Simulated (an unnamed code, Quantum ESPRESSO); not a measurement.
**PrP (Fm-3m): what goes wrong in a phonon run**

Wanted: the program's answer to mistakes in the inputs for PrP (Fm-3m).

Main program and level: Quantum ESPRESSO 7.5; DFT PBEsol, scalar-relativistic, plane waves, PseudoDojo norm-conserving, 4f in core pseudopotentials.

## (1) Starting point

The structure is cubic, space group Fm-3m (No. 225). The conventional cell has a = 5.866 Å, b = 5.866 Å, c = 5.866 Å, α = 90.00°, β = 90.00°, γ = 90.00°. Nearest to Pr lie 6 P at 2.93 Å. P has 6 Pr at 2.93 Å nearest. Farther neighbours are not listed.

## (2) Self-consistent run for the response

The response is built on this ground state, so it is converged far tighter than an energy would need. Occupations are smeared.

Input file scf.in:

```
 &control
    calculation='scf',
    prefix='x',
    outdir='./tmp',
    pseudo_dir='./pseudo',
    tprnfor=.true.,
    tstress=.true.,
 /
 &system
    ibrav=0,
    nat=2,
    ntyp=2,
    ecutwfc=44.0,
    input_dft='pbesol',
    occupations='smearing',
    smearing='mp',
    degauss=0.02,
 /
 &electrons
    conv_thr=1.0d-12,
    mixing_beta=0.7,
    electron_maxstep=100,
 /
ATOMIC_SPECIES
 Pr    140.9077  Pr.upf
 P      30.9738  P.upf
CELL_PARAMETERS angstrom
    -2.932797152    0.000000000    2.932797152
     0.000000000    2.932797152    2.932797152
    -2.932797152    2.932797152    0.000000000
ATOMIC_POSITIONS crystal
 Pr     0.500000000   0.500000000   0.500000000
 P      0.000000000   0.000000000   0.000000000
K_POINTS automatic
 12 12 12 0 0 0
```

Run with:

```console
OMP_NUM_THREADS=1 mpirun -n 4 pw.x -nk 4 -in scf.in > scf.out
```

Output:

```text
[banners, grids, parts of the stress and lines that vanish by symmetry left out]
Program PWSCF v.7.5
     IMPORTANT: XC functional enforced from input :
     Exchange-correlation= PBESOL
                           (   1   4  10   8   0   0   0)
[...]
kinetic-energy cutoff     =      44.0000  Ry
     charge density cutoff     =     176.0000  Ry
     scf convergence threshold =      1.0E-12
[...]
Exchange-correlation= PBESOL
                           (   1   4  10   8   0   0   0)
[...]
48 Sym. Ops., with inversion, found
[...]
number of k points=    72  Methfessel-Paxton smearing, width (Ry)=  0.0200
[...]
c_bands:  1 eigenvalues not converged
[...]
End of self-consistent calculation
[...]
the Fermi energy is     9.6768 ev
!    total energy              =     -87.61867692 Ry
[...]
convergence has been achieved in  13 iterations
[...]
atom    1 type  1   force =    -0.00000000    0.00000000    0.00000000
     atom    2 type  2   force =    -0.00000000   -0.00000000    0.00000000
     Total force =     0.000000     Total SCF correction =     0.000000
[...]
total   stress  (Ry/bohr**3)                   (kbar)     P=       -0.06
[...]
XML data file, charge density, pseudopotentials, collected wavefunctions

   JOB DONE.
```

Elapsed: 5 s, on 4 MPI ranks of AMD EPYC 9R45, shared host.

Numbers from this step:

```
volume per atom   : 25.23 Å³
pressure          : -0.006000 GPa
gap on the k-mesh : 0 eV
```

The cell stands at -0.0060 GPa, close enough for phonons.

## (3) Linear response on the mesh

Linear response treats each wavevector in the unit cell, with no supercell; the 4×4×4 mesh fixes the range of the force constants to be had. The change of the potential is kept for the electron-phonon matrix elements.

Input file ph.in:

```
phonons
 &inputph
    prefix='x',
    outdir='./tmp',
    fildyn='x.dyn',
    tr2_ph=1.0d-18,
    alpha_mix(1)=0.4,
    nmix_ph=8,
    ldisp=.true.,
    nq1=4,
    nq2=4,
    nq3=4,
    electron_phonon='interpolated',
    fildvscf='dvscf',
    el_ph_sigma=0.005,
    el_ph_nsigma=10,
 /
```

Run with:

```console
OMP_NUM_THREADS=1 mpirun -n 4 ph.x -nk 4 -in ph.in > ph.out
```

Output:

```text
[banners, grids, parts of the stress and lines that vanish by symmetry left out]
[banner, memory and clock lines left out]
Program PHONON v.7.5

[...]
Exchange-correlation= PBESOL
                           (   1   4  10   8   0   0   0)
[...]
(   8 q-points):
[...]
kinetic-energy cut-off    =      44.0000  Ry
     charge density cut-off    =     176.0000  Ry
     convergence threshold     =      1.0E-18
[...]
Exchange-correlation= PBESOL
                           (   1   4  10   8   0   0   0)
[...]
q = (   0.0000000   0.0000000   0.0000000 )
     49 Sym.Ops. (with q -> -q+G )
     G cutoff =  273.8702  (  13443 G-vectors)     FFT grid: ( 36, 36, 36)
     number of k points=    72  Methfessel-Paxton smearing, width (Ry)=  0.0200
[...]
Mode symmetry, O_h (m-3m)  point group:
[...]
Representation #   1 modes #   1   2   3
[...]
End of self-consistent calculation
     Convergence has been achieved
     Representation #   2 modes #   4   5   6
[...]
End of self-consistent calculation
     Convergence has been achieved
[...]
q = (    0.000000000   0.000000000   0.000000000 )
[...]
freq (    1) =      -0.155803 [THz] =      -5.197024 [cm-1]
     freq (    2) =      -0.155803 [THz] =      -5.197024 [cm-1]
     freq (    3) =      -0.155803 [THz] =      -5.197024 [cm-1]
     freq (    4) =       6.361514 [THz] =     212.197271 [cm-1]
     freq (    5) =       6.361514 [THz] =     212.197271 [cm-1]
     freq (    6) =       6.361514 [THz] =     212.197271 [cm-1]
[...]
Mode symmetry, O_h (m-3m)  point group:
     freq (   1-   3) =         -5.2  [cm-1]   --> T_1u G_15  G_4- I
     freq (   4-   6) =        212.2  [cm-1]   --> T_1u G_15  G_4- I
[...]
lambda(    1)=  0.0000   gamma=    0.03 GHz
     lambda(    2)=  0.0000   gamma=    0.03 GHz
     lambda(    3)=  0.0000   gamma=    0.03 GHz
     lambda(    4)=  0.1582   gamma=   11.92 GHz
     lambda(    5)=  0.1686   gamma=   12.70 GHz
     lambda(    6)=  0.1515   gamma=   11.41 GHz
[...]
Mode symmetry, C_3v (3m)   point group:
[...]
Representation #   1 mode #   1
[...]
End of self-consistent calculation
     Convergence has been achieved
     Representation #   2 mode #   2
[...]
End of self-consistent calculation
     Convergence has been achieved
     Representation #   3 modes #   3   4
[...]
Convergence has been achieved
     Representation #   4 modes #   5   6
[...]
Convergence has been achieved
[...]
q = (   -0.176776695   0.176776695  -0.176776695 )
[...]
freq (    1) =       2.323680 [THz] =      77.509619 [cm-1]
     freq (    2) =       2.323680 [THz] =      77.509619 [cm-1]
     freq (    3) =       3.354575 [THz] =     111.896584 [cm-1]
     freq (    4) =       6.904845 [THz] =     230.320832 [cm-1]
     freq (    5) =       6.904845 [THz] =     230.320832 [cm-1]
     freq (    6) =       8.512455 [THz] =     283.944931 [cm-1]
[...]
Mode symmetry, C_3v (3m)   point group:
     freq (   1-   2) =         77.5  [cm-1]   --> E    L_3
     freq (   3-   3) =        111.9  [cm-1]   --> A_1  L_1
     freq (   4-   5) =        230.3  [cm-1]   --> E    L_3
     freq (   6-   6) =        283.9  [cm-1]   --> A_1  L_1
[...]
lambda(    1)=  0.0005   gamma=    0.00 GHz
     lambda(    2)=  0.0005   gamma=    0.01 GHz
     lambda(    3)=  0.0014   gamma=    0.03 GHz
     lambda(    4)=  0.0016   gamma=    0.14 GHz
     lambda(    5)=  0.0016   gamma=    0.14 GHz
     lambda(    6)=  0.0042   gamma=    0.56 GHz
[...]
Mode symmetry, D_3d (-3m)  point group:
[...]
Representation #   1 mode #   1
[...]
Convergence has been achieved
     Representation #   2 modes #   2   3
[...]
Convergence has been achieved
     Representation #   3 mode #   4
[...]
Convergence has been achieved
     Representation #   4 modes #   5   6
[...]
Convergence has been achieved
[...]
q = (    0.353553391  -0.353553391   0.353553391 )
[...]
freq (    1) =       3.246816 [THz] =     108.302128 [cm-1]
     freq (    2) =       3.246816 [THz] =     108.302128 [cm-1]
[...]
Mode symmetry, D_3d (-3m)  point group:
     freq (   1-   2) =        108.3  [cm-1]   --> E_g  L_3
     freq (   3-   3) =        169.7  [cm-1]   --> A_1g L_1
     freq (   4-   5) =        240.7  [cm-1]   --> E_u  L_3'
     freq (   6-   6) =        289.7  [cm-1]   --> A_2u L_2'
[...]
lambda(    1)=  0.0000   gamma=    0.00 GHz
     lambda(    2)=  0.0000   gamma=    0.00 GHz
[...]
Mode symmetry, C_4v (4mm)  point group:
[...]
Convergence has been achieved
[...]
Convergence has been achieved
[...]
Convergence has been achieved
[...]
Convergence has been achieved
[...]
q = (    0.000000000   0.353553391   0.000000000 )
[...]
Mode symmetry, C_4v (4mm)  point group:
     freq (   1-   2) =         64.5  [cm-1]   --> E    G_5 D_5
     freq (   3-   3) =        125.5  [cm-1]   --> A_1  G_1 D_1
     freq (   4-   5) =        224.0  [cm-1]   --> E    G_5 D_5
     freq (   6-   6) =        271.2  [cm-1]   --> A_1  G_1 D_1
[...]
Mode symmetry, C_s (m)     point group:
[...]
q = (    0.530330086  -0.176776695   0.530330086 )
[...]
Mode symmetry, C_s (m)     point group:
     freq (   1-   1) =        104.7  [cm-1]   --> A''
     freq (   2-   2) =        114.6  [cm-1]   --> A'
     freq (   3-   3) =        142.2  [cm-1]   --> A'
     freq (   4-   4) =        231.0  [cm-1]   --> A''
     freq (   5-   5) =        246.8  [cm-1]   --> A'
     freq (   6-   6) =        271.2  [cm-1]   --> A'
[...]
Mode symmetry, C_2v (mm2)  point group:
[...]
q = (    0.353553391   0.000000000   0.353553391 )
[...]
Mode symmetry, C_2v (mm2)  point group:
     freq (   1-   1) =         90.6  [cm-1]   --> B_2  D_4  S_4
     freq (   2-   2) =        109.1  [cm-1]   --> B_1  D_3  S_3
     freq (   3-   3) =        150.1  [cm-1]   --> A_1  D_1  S_1
     freq (   4-   4) =        242.2  [cm-1]   --> B_2  D_4  S_4
     freq (   5-   5) =        242.5  [cm-1]   --> B_1  D_3  S_3
     freq (   6-   6) =        280.6  [cm-1]   --> A_1  D_1  S_1
[...]
Mode symmetry, D_4h(4/mmm) point group:
[...]
Convergence has been achieved
[...]
Convergence has been achieved
[...]
Convergence has been achieved
[...]
Convergence has been achieved
[...]
q = (    0.000000000  -0.707106781   0.000000000 )
[...]
freq (    5) =       6.484105 [THz] =     216.286447 [cm-1]
     freq (    6) =       7.557380 [THz] =     252.087052 [cm-1]
[...]
Mode symmetry, D_4h(4/mmm) point group:
     freq (   1-   2) =         97.2  [cm-1]   --> E_u  X_5' M_5'
     freq (   3-   3) =        128.6  [cm-1]   --> A_2u X_4' M_4'
     freq (   4-   5) =        216.3  [cm-1]   --> E_u  X_5' M_5'
     freq (   6-   6) =        252.1  [cm-1]   --> A_2u X_4' M_4'
[...]
lambda(    5)=  0.4238   gamma=   33.15 GHz
     lambda(    6)=  0.0429   gamma=    4.56 GHz
[...]
Mode symmetry, D_2d (-42m) point group:
[...]
Representation #   1 mode #   1
[...]
Convergence has been achieved
     Representation #   2 mode #   2
[...]
Convergence has been achieved
     Representation #   3 modes #   3   4
[...]
End of self-consistent calculation
     Convergence has been achieved
     Representation #   4 modes #   5   6
[...]
End of self-consistent calculation
     Convergence has been achieved
[...]
q = (   -0.353553391  -0.707106781   0.000000000 )
[...]
freq (    1) =       3.413535 [THz] =     113.863274 [cm-1]
     freq (    2) =       3.413535 [THz] =     113.863274 [cm-1]
     freq (    3) =       4.082158 [THz] =     136.166134 [cm-1]
     freq (    4) =       7.315080 [THz] =     244.004793 [cm-1]
     freq (    5) =       7.315080 [THz] =     244.004793 [cm-1]
     freq (    6) =       7.881458 [THz] =     262.897136 [cm-1]
[...]
Mode symmetry, D_2d (-42m) point group:
     freq (   1-   2) =        113.9  [cm-1]   --> E    X_5  W_3
     freq (   3-   3) =        136.2  [cm-1]   --> A_1  X_1  W_1
     freq (   4-   5) =        244.0  [cm-1]   --> E    X_5  W_3
     freq (   6-   6) =        262.9  [cm-1]   --> B_2  X_3  W_2
[...]
lambda(    1)=  0.0177   gamma=    0.38 GHz
     lambda(    2)=  0.0178   gamma=    0.39 GHz
     lambda(    3)=  0.0073   gamma=    0.23 GHz
     lambda(    4)=  0.0341   gamma=    3.39 GHz
     lambda(    5)=  0.0343   gamma=    3.41 GHz
     lambda(    6)=  0.0142   gamma=    1.65 GHz
[...]
5  -0.707106781  -0.353553391   0.000000000
          6  -0.000000000  -0.353553391  -0.707106781


[key lines of the parts left out:]
the Fermi energy is     9.6768 ev
```

The job ended after 22 min (4 MPI ranks).

Read from the output:

* largest acoustic frequency at the zone centre before the sum rule: -5.2 cm⁻¹
* highest optical zone-centre mode (no LO-TO term): 212.2 cm⁻¹
* lowest optical zone-centre mode: 212.2 cm⁻¹
* lowest mode on the q mesh (acoustic ones at the zone centre apart): 64.5 cm⁻¹

Frequencies (cm⁻¹) at each irreducible wavevector; negative means imaginary. Frequencies by wavevector:

```tsv
q (fractions)	star	mode 1	mode 2	mode 3	mode 4	mode 5	mode 6
0 0 0	1	-5.2	-5.2	-5.2	212.2	212.2	212.2
0 0 0.25	8	77.51	77.51	111.9	230.3	230.3	283.9
0 0 -0.5	4	108.3	108.3	169.7	240.7	240.7	289.8
0 0.25 0.25	6	64.5	64.5	125.5	224	224	271.2
0 0.25 -0.5	24	104.7	114.5	142.2	231	246.8	271.2
0 0.25 -0.25	12	90.64	109.1	150.1	242.2	242.5	280.6
0 -0.5 -0.5	3	97.23	97.23	128.6	216.3	216.3	252.1
0.25 -0.5 -0.25	6	113.9	113.9	136.2	244	244	262.9
```

Couplings of single modes at a Gaussian broadening of 0.02 Ry, as ph.x prints them; it sets λ to zero for modes under 20 cm⁻¹. Mode couplings, the first 40 of 42 rows:

```tsv
q (fractions)	mode	frequency (cm⁻¹)	λ	linewidth γ (GHz)
0 0 0.25	1	77.51	5.00e-4	0
0 0 0.25	2	77.51	5.00e-4	0.01
0 0 0.25	3	111.9	0.0014	0.03
0 0 0.25	4	230.3	0.0016	0.14
0 0 0.25	5	230.3	0.0016	0.14
0 0 0.25	6	283.9	0.0042	0.56
0 0 -0.5	1	108.3	0	0
0 0 -0.5	2	108.3	0	0
0 0 -0.5	3	169.7	0	0
0 0 -0.5	4	240.7	0	0
0 0 -0.5	5	240.7	0	0
0 0 -0.5	6	289.8	0	0
0 0.25 0.25	1	64.5	0.0195	0.14
0 0.25 0.25	2	64.5	0.0251	0.17
0 0.25 0.25	3	125.5	0.0437	1.15
0 0.25 0.25	4	224	0.2415	20.27
0 0.25 0.25	5	224	0.251	21.07
0 0.25 0.25	6	271.2	0.0401	4.93
0 0.25 -0.5	1	104.7	0.0015	0.03
0 0.25 -0.5	2	114.5	7.00e-4	0.02
0 0.25 -0.5	3	142.2	5.00e-4	0.02
0 0.25 -0.5	4	231	0.0068	0.61
0 0.25 -0.5	5	246.8	0.0013	0.13
0 0.25 -0.5	6	271.2	0.0011	0.14
0 0.25 -0.25	1	90.64	5.00e-4	0.01
0 0.25 -0.25	2	109.1	1.00e-4	0
0 0.25 -0.25	3	150.1	0.0029	0.11
0 0.25 -0.25	4	242.2	2.00e-4	0.02
0 0.25 -0.25	5	242.5	0.0047	0.46
0 0.25 -0.25	6	280.6	0.0032	0.42
0 -0.5 -0.5	1	97.23	0.0519	0.82
0 -0.5 -0.5	2	97.23	0.0473	0.75
0 -0.5 -0.5	3	128.6	0.0383	1.06
0 -0.5 -0.5	4	216.3	0.4132	32.32
0 -0.5 -0.5	5	216.3	0.4238	33.15
0 -0.5 -0.5	6	252.1	0.0429	4.56
0.25 -0.5 -0.25	1	113.9	0.0177	0.38
0.25 -0.5 -0.25	2	113.9	0.0178	0.39
0.25 -0.5 -0.25	3	136.2	0.0073	0.23
0.25 -0.5 -0.25	4	244	0.0341	3.39
```

Optical modes; normalised displacements of the dynamical-matrix file. The modes at Γ (shares of kinetic energy by element, %):

```tsv
mode	frequency (cm⁻¹)	symmetry	Pr %	P %
1	212.2	T1u	18	82
2	212.2	T1u	18	82
3	212.2	T1u	18	82
```

Displacements in mode 1 (212.2 cm⁻¹), the largest set to 1:
```
Pr1  0.10 -0.11  0.22
P2  -0.48  0.48 -1.00
```

The acoustic modes at Γ come out as far as 5.2 cm⁻¹ from zero, where they should vanish, a small numerical error.

## (4) Self-consistent run for the response: Gamma-only wave functions

A fault is put into the input on purpose.

Edit scf.in of step 2 so:

```diff
@@ -19,5 +19,5 @@
  &electrons
-    conv_thr=1.0d-12,
+    conv_thr=1.0d-10,
     mixing_beta=0.7,
-    electron_maxstep=100,
+    electron_maxstep=60,
  /
@@ -33,3 +33,2 @@
  P      0.000000000   0.000000000   0.000000000
-K_POINTS automatic
- 12 12 12 0 0 0
+K_POINTS gamma
```

Run with:

```console
OMP_NUM_THREADS=1 mpirun -n 4 pw.x -nk 1 -in scf.in > scf.out
```

Output:

```text
[banners, grids, parts of the stress and lines that vanish by symmetry left out]
[banner, memory and clock lines left out]
Program PWSCF v.7.5

[...]
Exchange-correlation= PBESOL
                           (   1   4  10   8   0   0   0)
[...]
kinetic-energy cutoff     =      44.0000  Ry
     charge density cutoff     =     176.0000  Ry
     scf convergence threshold =      1.0E-10
[...]
Exchange-correlation= PBESOL
                           (   1   4  10   8   0   0   0)
[...]
48 Sym. Ops., with inversion, found
[...]
number of k points=     1  Methfessel-Paxton smearing, width (Ry)=  0.0200
[...]
End of self-consistent calculation
[...]
the Fermi energy is    10.9155 ev
!    total energy              =     -86.61222257 Ry
[...]
convergence has been achieved in  25 iterations
[...]
atom    1 type  1   force =     0.00000000    0.00000000    0.00000000
     atom    2 type  2   force =     0.00000000    0.00000000    0.00000000
     Total force =     0.000000     Total SCF correction =     0.000009
[...]
total   stress  (Ry/bohr**3)                   (kbar)     P=      369.91
[...]
XML data file, charge density, pseudopotentials, collected wavefunctions
```

Elapsed: 1.1 s, on 4 MPI ranks; 3.5 s of CPU time.

The run ended normally, but on settings that are not sound.

The fault: Gamma-only wave functions; the pressure is 36.99 GPa against -0.006000 GPa in the sound run.

ph.x needs complex wavefunctions on a k mesh.

## (5) Zone-centre response: Gamma-only wave functions

The response is run on the faulty ground state of the step before.

Input file ph.in:

```
phonons
 &inputph
    prefix='x',
    outdir='./tmp',
    fildyn='b.dyn',
    tr2_ph=1.0d-18,
    alpha_mix(1)=0.4,
    nmix_ph=8,
    niter_ph=50,
 /
0.000000000 0.000000000 0.000000000
```

Run with:

```console
OMP_NUM_THREADS=1 mpirun -n 4 ph.x -nk 1 -in ph.in > ph.out
```

Output:

```text
[banner, memory and clock lines left out]
Program PHONON v.7.5

     ./tmp/x.save/

     IMPORTANT: XC functional enforced from input :
     Exchange-correlation= PBESOL
                           (   1   4  10   8   0   0   0)
     Any further DFT definition will be discarded
     Please, verify this is what you really want

     Reading collected, re-writing distributed wavefunctions in ./tmp/

 %%%%%%%%%%%%%%%%%%%%%%%%%%%%%%%%%%%%%%%%%%%%%%%%%%%%%%%%%%%%%%%%%%%%%%%%%%%%%%
     Error in routine phq_readin (1):
     cannot start from pw.x data file using Gamma-point tricks
 %%%%%%%%%%%%%%%%%%%%%%%%%%%%%%%%%%%%%%%%%%%%%%%%%%%%%%%%%%%%%%%%%%%%%%%%%%%%%%

     stopping ...
[abort message of the MPI launcher left out]
[abort message of the MPI launcher left out]
```

Elapsed: 0.89 s, on 4 MPI ranks.

The program refused the input: “Error in routine phq_readin (1): cannot start from pw.x data file using Gamma-point tricks”.

The fault: Gamma-only wave functions.

ph.x needs complex wavefunctions on a k mesh.

## (6) Self-consistent run for the response: one k-point

A fault is put into the input on purpose.

Edit scf.in of step 4 so:

```diff
@@ -33,2 +33,3 @@
  P      0.000000000   0.000000000   0.000000000
-K_POINTS gamma
+K_POINTS automatic
+ 1 1 1 0 0 0
```

Run with:

```console
OMP_NUM_THREADS=1 mpirun -n 4 pw.x -nk 1 -in scf.in > scf.out
```

Output:

```text
[banners, grids, parts of the stress and lines that vanish by symmetry left out]
[banner, memory and clock lines left out]
Program PWSCF v.7.5

[...]
Exchange-correlation= PBESOL
                           (   1   4  10   8   0   0   0)
[...]
kinetic-energy cutoff     =      44.0000  Ry
     charge density cutoff     =     176.0000  Ry
     scf convergence threshold =      1.0E-10
[...]
Exchange-correlation= PBESOL
                           (   1   4  10   8   0   0   0)
[...]
48 Sym. Ops., with inversion, found
[...]
number of k points=     1  Methfessel-Paxton smearing, width (Ry)=  0.0200
[...]
End of self-consistent calculation
[...]
the Fermi energy is    10.9155 ev
!    total energy              =     -86.61222257 Ry
[...]
convergence has been achieved in  22 iterations
[...]
atom    1 type  1   force =     0.00000000    0.00000000   -0.00000000
     atom    2 type  2   force =    -0.00000000   -0.00000000    0.00000000
     Total force =     0.000000     Total SCF correction =     0.000000
[...]
total   stress  (Ry/bohr**3)                   (kbar)     P=      369.91
[...]
XML data file, charge density, pseudopotentials, collected wavefunctions
```

Run time: 1.1 s. Hardware: 4 MPI ranks; 3.7 s of CPU time.

The program raised no error, yet the settings are not those of a careful run.

The fault: one k-point; the pressure is 36.99 GPa against -0.006000 GPa in the sound run.

One point can't stand for the zone of a small cell; the mesh has to be converged.

(Continued in part 2 of 2.)

[Host names and launcher messages were left out of these logs when they were recorded.]

[Logs are printed without paths, hosts, clocks, repeated set-up lines and the standing remarks that a program may print on its own settings, such as how far it seeks lower states.]

[Hosts, paths, dates, database ids (printed as entryN), source tags and the programs' standing remarks are cut or masked in the printed files.]
